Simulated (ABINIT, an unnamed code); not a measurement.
# Quasiparticle gap of KIO3 (R3) in ABINIT

Aim: the G0W0 gap of KIO3 (R3) on PBEsol, step by step.

Program: ABINIT 10.8.3. Level of theory: PBEsol and many-body steps on it, plane waves. Results are calculated unless marked as measured.

Report form: the programs' logs are mostly left out.

## (1) The structure

Symmetry: R3, No. 146, trigonal system. Conventional cell: a = 6.310 Å, b = 6.310 Å, c = 8.037 Å, α = 90.00°, β = 90.00°, γ = 120.00°. Nearest to K lie 12 O at 2.99 to 3.54 Å. Nearest to I lie 3 O at 1.84 Å. Nearest to O lie 2 I at 1.84 to 2.72 Å and 4 K at 2.99 to 3.54 Å. Farther neighbours and most contacts between anions are not listed.

The cell and positions are those that the Materials Project relaxed with its own functionals (PBE, PBE+U or r2SCAN), kept fixed. Spin-orbit coupling is left out unless a step names it.

## (2) Ground state

This step: ABINIT 10.8.3; DFT, PBEsol, plane waves, norm-conserving pseudopotentials.

The ground-state density comes first.

Input file run.abi:

```
acell 3*1.0 Angstrom
rprim 
  3.155098949409 1.821597227778 2.678999402088
  -3.155098949409 1.821597227778 2.678999402088
  0.000000000000 -3.643194455506 2.678999402123
ntypat 3
znucl 19 53 8
natom 5
typat 1 2 3 3 3
xred 
  0.505789000000 0.505789000000 0.505789000000
  0.004742000000 0.004742000000 0.004742000000
  0.599984000000 0.035378000000 0.057337000000
  0.035378000000 0.057337000000 0.599984000000
  0.057337000000 0.599984000000 0.035378000000
pp_dirpath "pseudos"
pseudos "K.upf, I.upf, O.upf"
ecut 36
ngkpt 4 4 4
nshiftk 1
shiftk 0 0 0
kptopt 1
chksymbreak 0
nband 23
occopt 1
tolvrs 1e-10
nstep 60
prtwf 0
optforces 0
optstress 0
indata_prefix "in"
outdata_prefix "out"
tmpdata_prefix "tmp"
```

The run is started by

```console
$ OMP_NUM_THREADS=1 mpirun -n 4 abinit run.abi > log
```

The job ended after 24 s (4 MPI ranks of Arm Neoverse V2, shared host; peak memory 0.36 GiB).

This step gave:

- total energy: -2512.1829 eV
- gap: 2.457 eV
- k of the valence top: 0.5, 0.5, 0.5
- k of the conduction bottom: 0.5, 0.5, 0.5
- least direct gap: 2.457 eV

The gap is direct, at (0.500, 0.500, 0.500).

## (3) Bands along the symmetry lines

The cheap functional maps the bands first; the places of the edges decide which points the dearer methods must see.

Input file run.abi:

```
acell 3*1.0 Angstrom
rprim 
  3.155098949409 1.821597227778 2.678999402088
  -3.155098949409 1.821597227778 2.678999402088
  0.000000000000 -3.643194455506 2.678999402123
ntypat 3
znucl 19 53 8
natom 5
typat 1 2 3 3 3
xred 
  0.505789000000 0.505789000000 0.505789000000
  0.004742000000 0.004742000000 0.004742000000
  0.599984000000 0.035378000000 0.057337000000
  0.035378000000 0.057337000000 0.599984000000
  0.057337000000 0.599984000000 0.035378000000
pp_dirpath "pseudos"
pseudos "K.upf, I.upf, O.upf"
ecut 36
iscf -2
irdden 1
kptopt 0
nkpt 59
kpt 
  0.00000000 0.00000000 0.00000000
  0.06250000 0.06250000 0.06250000
  0.12500000 0.12500000 0.12500000
  0.18750000 0.18750000 0.18750000
  0.25000000 0.25000000 0.25000000
  0.31250000 0.31250000 0.31250000
  0.37500000 0.37500000 0.37500000
  0.43750000 0.43750000 0.43750000
  0.50000000 0.50000000 0.50000000
  0.50313851 0.49686149 0.50000000
  0.50627702 0.49372298 0.50000000
  0.50941553 0.49058447 0.50000000
  0.51255404 0.48744596 0.50000000
  0.51569255 0.48430745 0.50000000
  0.51883106 0.48116894 0.50000000
  0.52196957 0.47803043 0.50000000
  0.52510808 0.47489192 0.50000000
  0.50000000 -0.47489192 0.47489192
  0.50000000 -0.41553043 0.41553043
  0.50000000 -0.35616894 0.35616894
  0.50000000 -0.29680745 0.29680745
  0.50000000 -0.23744596 0.23744596
  0.50000000 -0.17808447 0.17808447
  0.50000000 -0.11872298 0.11872298
  0.50000000 -0.05936149 0.05936149
  0.50000000 0.00000000 0.00000000
  0.43750000 0.00000000 0.00000000
  0.37500000 0.00000000 0.00000000
  0.31250000 0.00000000 0.00000000
  0.25000000 0.00000000 0.00000000
  0.18750000 0.00000000 0.00000000
  0.12500000 0.00000000 0.00000000
  0.06250000 0.00000000 0.00000000
  0.00000000 0.00000000 0.00000000
  0.06093075 -0.06093075 0.00000000
  0.12186149 -0.12186149 0.00000000
  0.18279223 -0.18279223 0.00000000
  0.24372298 -0.24372298 0.00000000
  0.30465372 -0.30465372 0.00000000
  0.36558447 -0.36558447 0.00000000
  0.42651522 -0.42651522 0.00000000
  0.48744596 -0.48744596 -0.00000000
  0.51255404 0.00000000 0.48744596
  0.51098478 0.00000000 0.48901522
  0.50941553 0.00000000 0.49058447
  0.50784628 0.00000000 0.49215372
  0.50627702 0.00000000 0.49372298
  0.50470777 0.00000000 0.49529224
  0.50313851 0.00000000 0.49686149
  0.50156926 0.00000000 0.49843075
  0.50000000 0.00000000 0.50000000
  0.43750000 0.00000000 0.43750000
  0.37500000 0.00000000 0.37500000
  0.31250000 0.00000000 0.31250000
  0.25000000 0.00000000 0.25000000
  0.18750000 0.00000000 0.18750000
  0.12500000 0.00000000 0.12500000
  0.06250000 0.00000000 0.06250000
  0.00000000 0.00000000 0.00000000
istwfk *1
nband 24
nbdbuf 2
tolwfr 1e-08
nstep 40
prtwf 0
prtvol 0
indata_prefix "in"
outdata_prefix "out"
tmpdata_prefix "tmp"
```

It took 51 s on 4 MPI ranks; peak memory 0.41 GiB; 3.4 min of CPU time.

This step gave:

```yaml
gap: 2.457 eV
k_of_the_valence_top: 0.5, 0.5, 0.5
k_of_the_conduction_bottom: 0.5, 0.5, 0.5
least_direct_gap: 2.457 eV
```

The gap is 2.457 eV, as in the run before at this level.

Electronic bands along the path, in eV, zero at the top of the highest filled band:

```
     point  band 14  band 15  band 16  band 17  band 18  band 19  band 20  band 21
         Γ    -1.31    -1.30    -1.30    -1.04     4.93     6.46     6.46     6.99
   halfway    -1.16    -1.16    -1.14    -0.77     4.28     4.67     5.03     7.24
         T    -0.92    -0.92    -0.60     0.00     2.46     2.46     3.75     8.03
   halfway    -0.92    -0.92    -0.60     0.00     2.46     2.46     3.75     8.03
        H2    -0.94    -0.92    -0.60    -0.01     2.47     2.48     3.77     8.03
jump to H0    -0.94    -0.92    -0.60    -0.01     2.47     2.48     3.77     8.03
   halfway    -1.53    -1.19    -0.84    -0.55     3.33     4.49     5.30     7.73
         L    -1.47    -1.34    -1.14    -1.06     3.92     6.08     6.24     7.23
   halfway    -1.48    -1.32    -1.14    -1.05     5.04     5.78     6.25     6.96
         Γ    -1.31    -1.30    -1.30    -1.04     4.93     6.46     6.46     6.99
   halfway    -1.59    -1.31    -1.06    -0.85     4.85     5.33     6.09     6.93
        S0    -1.40    -1.36    -0.70    -0.53     3.10     3.74     5.93     7.91
jump to S2    -1.40    -1.36    -0.70    -0.53     3.10     3.74     5.93     7.91
   halfway    -1.40    -1.36    -0.70    -0.53     3.10     3.73     5.93     7.91
         F    -1.40    -1.36    -0.70    -0.53     3.10     3.73     5.93     7.91
   halfway    -1.55    -1.26    -1.07    -0.90     4.72     5.05     6.01     7.00
         Γ    -1.31    -1.30    -1.30    -1.04     4.93     6.46     6.46     6.99
```

## (4) Empty states on the mesh, 2×2×2 mesh, 183 bands

The sums over transitions need many empty states on a uniform mesh; this step solves for them.

Input file run.abi:

```
acell 3*1.0 Angstrom
rprim 
  3.155098949409 1.821597227778 2.678999402088
  -3.155098949409 1.821597227778 2.678999402088
  0.000000000000 -3.643194455506 2.678999402123
ntypat 3
znucl 19 53 8
natom 5
typat 1 2 3 3 3
xred 
  0.505789000000 0.505789000000 0.505789000000
  0.004742000000 0.004742000000 0.004742000000
  0.599984000000 0.035378000000 0.057337000000
  0.035378000000 0.057337000000 0.599984000000
  0.057337000000 0.599984000000 0.035378000000
pp_dirpath "pseudos"
pseudos "K.upf, I.upf, O.upf"
ecut 36
ngkpt 2 2 2
nshiftk 1
shiftk 0 0 0
kptopt 1
chksymbreak 0
iscf -2
irdden 1
istwfk *1
nband 183
nbdbuf 16
tolwfr 1e-09
nstep 60
prtvol 0
indata_prefix "in"
outdata_prefix "out"
tmpdata_prefix "tmp"
```

It took 39 s on 4 MPI ranks; peak memory 0.41 GiB; 2.6 min of CPU time.

This step gave:

| Property | Result |
| --- | --- |
| gap | 2.457 eV |
| k of the valence top | 0.5, 0.5, 0.5 |
| k of the conduction bottom | 0.5, 0.5, 0.5 |
| least direct gap | 2.457 eV |
| k points computed | 4 |
| lowest point of the top converged band, above the valence top | 72.8705 eV |

On this mesh the gap is 2.457 eV.

## (5) Screening, 2×2×2 mesh, 167 bands, screening to 176.9 eV

The RPA dielectric matrix is built and inverted for each q.

This step: RPA screening on PBEsol, plane waves, norm-conserving pseudopotentials.

run.abi: that of step 4 with these lines changed.

```diff
@@ -23,10 +23,11 @@
 chksymbreak 0
-iscf -2
-irdden 1
 istwfk *1
-nband 183
-nbdbuf 16
-tolwfr 1e-09
-nstep 60
-prtvol 0
+occopt 1
+irdwfk 1
+optdriver 3
+nband 167
+ecuteps 6.5
+inclvkb 2
+awtr 1
+symchi 1
 indata_prefix "in"
```

Elapsed: 26 s, on 4 MPI ranks; peak memory 1.1 GiB; 1.7 min of CPU time.

This step gave:

```
ε∞ with local fields, on this mesh, along the program's q direction : 4.277
the same without local fields                                       : 5.090
plasma frequency                                                    : 22.53 eV
plane waves in the screening matrix                                 : 467
```

Local fields lower ε∞ by 16 %. On a Γ-centred mesh this coarse the value itself is usually too large, while a short band sum pulls it down.

## (6) Self-energy, 2×2×2 mesh, 167 bands, screening to 176.9 eV

The self-energy is evaluated for the states that the input lists, and the levels follow from it, in one-shot runs by the linearised quasiparticle equation.

This step: G0W0 on PBEsol, plane waves, norm-conserving pseudopotentials.

run.abi: that of step 5 with these lines changed.

```diff
@@ -26,8 +26,17 @@
 irdwfk 1
-optdriver 3
+optdriver 4
 nband 167
+gwcalctyp 0
+ecutsigx 36
+symsigma 1
+nkptgw 2
+kptgw 
+  0.5000000000 0.5000000000 0.5000000000
+  0.0000000000 0.0000000000 0.0000000000
+bdgw 
+  16 19
+  15 20
 ecuteps 6.5
-inclvkb 2
-awtr 1
-symchi 1
+irdscr 1
+ppmodel 1
 indata_prefix "in"
```

Wall time 17 s (4 MPI ranks); peak memory 1.1 GiB.

Numbers from this step:

| Quantity | Value |
| --- | --- |
| G0W0 gap on the points computed | 4.175 eV |
| starting gap on the mesh | 2.457 eV |
| k of the valence top | 0.5, 0.5, 0.5 |
| k of the conduction bottom | 0.5, 0.5, 0.5 |
| Z at the valence top | 0.782 |
| Z at the conduction bottom | 0.807 |
| least direct G0W0 gap on the computed points | 4.175 eV |

The gap on the mesh goes from 2.46 eV to 4.17 eV, a correction of +1.72 eV.

Limits: finite bands, cutoff and mesh; no spin-orbit coupling; coarse k mesh. v1 is the top filled band, c1 the lowest empty one. Levels before and after the correction, in eV, zero at the valence-band top of each column:

```
           conduction bottom  valence top
Kohn-Sham               2.46         0.00
     G0W0               4.17         0.00
```

```
                         level  energy (eV)
Kohn-Sham     (0.5 0.5 0.5) v2       -0.595
Kohn-Sham     (0.5 0.5 0.5) v1        0.000
Kohn-Sham  (0.5 0.5 0.5) c1-c2        2.457
     G0W0     (0.5 0.5 0.5) v2       -0.458
     G0W0     (0.5 0.5 0.5) v1        0.000
     G0W0  (0.5 0.5 0.5) c1-c2        4.175
```

## (7) Where the time went

Times are wall times on 4 MPI ranks of Arm Neoverse V2, shared host, good to a factor of about two.

```
                          step  time  share  memory (GiB)
                  ground state  24 s   15 %          0.36
bands along the symmetry lines  51 s   33 %          0.41
      empty states on the mesh  39 s   25 %          0.41
                     screening  26 s   16 %           1.1
                   self-energy  17 s   11 %           1.1
```

## (8) Results

| Item | Value |
| --- | --- |
| PBEsol gap | 2.46 eV, direct |
| G0W0 gap on the mesh | 4.17 eV |
| GW settings | 2×2×2 mesh, 167 bands, screening to 176.9 eV, Godby-Needs plasmon pole |
| known limits | not at the basis limit; no spin-orbit coupling; coarse k mesh |

**Reading.** G0W0 moves the gap on the mesh from 2.46 eV to 4.17 eV (+1.72 eV), with Z of 0.78 and 0.81 at the edges. Local fields lower the RPA ε∞ on this mesh from 5.09 to 4.28; a Γ-centred mesh this coarse tends to raise both, most where the direct gap is narrow, while a short band sum lowers them. Only 2 of the mesh's irreducible points were corrected, so a valley elsewhere could overtake. Bands and cutoff are finite, so the gap is not at the basis limit. The miss can reach some tenths of an eV and take either sign; the mesh is an error of its own. In the G0W0 run levels were corrected at 2 k points alone, so a gap called «on the mesh» is the least over those, and an edge elsewhere would be missed. The 2×2×2 mesh is coarse for this cell, which bears on the long-range parts of exchange and screening. The many-body steps are scalar-relativistic: spin-orbit coupling is not in them.

[Paths, hosts, dates, memory and timing lines, banners, echoed tables and standing remarks are left out of the program output.]

[Logs are printed without paths, hosts, clocks, repeated set-up lines and the standing remarks that a program may print on its own settings, such as how far it seeks lower states.]

[Runs of the session that timed out or met a known fault of the program may be left out.]

[Hosts, paths, dates, database ids (printed as entryN), source tags and the programs' standing remarks are cut or masked in the printed files.]

[G0W0 gaps are taken among the corrected bands and points alone; a level outside them can change the order at an edge.]

[Where the unnamed code stands beside ABINIT at settings called matched, ABINIT's density can come from a denser mesh and the files from another edition; pairs whose starting gaps differed by over 0.03 eV were left out, so agreement reads better than it is.]
